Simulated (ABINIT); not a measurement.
An input for ABINIT 10.8.3 (Cs2SnBr6 (Fm-3m)):

```
acell 3*1.0 Angstrom
rprim 
  -0.000000000000 5.493141607300 5.493141607300
  5.493141607300 0.000000000000 5.493141607300
  5.493141607300 5.493141607300 0.000000000000
ntypat 3
znucl 55 50 35
natom 9
typat 1 1 2 3 3 3 3 3 3
xred 
  0.750000000000 0.750000000000 0.750000000000
  0.250000000000 0.250000000000 0.250000000000
  0.000000000000 0.000000000000 0.000000000000
  0.239351610000 0.239351610000 0.760648390000
  0.760648390000 0.760648390000 0.239351610000
  0.760648390000 0.239351610000 0.239351610000
  0.239351610000 0.760648390000 0.239351610000
  0.239351610000 0.760648390000 0.760648390000
  0.760648390000 0.239351610000 0.760648390000
pp_dirpath "pseudos"
pseudos "Cs.upf, Sn.upf, Br.upf"
ecut 38
ngkpt 4 4 4
nshiftk 1
shiftk 0 0 0
kptopt 1
chksymbreak 0
nband 79
occopt 1
tolvrs 1e-08
nstep 60
prtwf 0
optforces 0
optstress 0
indata_prefix "in"
outdata_prefix "out"
tmpdata_prefix "tmp"
```

```sh
OMP_NUM_THREADS=1 mpirun -n 4 abinit run.abi > log
```

**Question.** How long will it take on 4 MPI ranks of Arm Neoverse V1, shared host, and how much memory?

It took 7.7 min; on shared hardware allow 3.8 min to 15 min. Peak host memory was 1.2 GiB.

[Paths, hosts, dates, memory and timing lines, banners, echoed tables and standing remarks are left out of the program output.]

[Logs are printed without paths, hosts, clocks, repeated set-up lines and the standing remarks that a program may print on its own settings, such as how far it seeks lower states.]

[Runs of the session that timed out or met a known fault of the program may be left out.]

[Hosts, paths, dates, database ids (printed as entryN), source tags and the programs' standing remarks are cut or masked in the printed files.]

[G0W0 gaps are taken among the corrected bands and points alone; a level outside them can change the order at an edge.]

[Where the unnamed code stands beside ABINIT at settings called matched, ABINIT's density can come from a denser mesh and the files from another edition; pairs whose starting gaps differed by over 0.03 eV were left out, so agreement reads better than it is.]
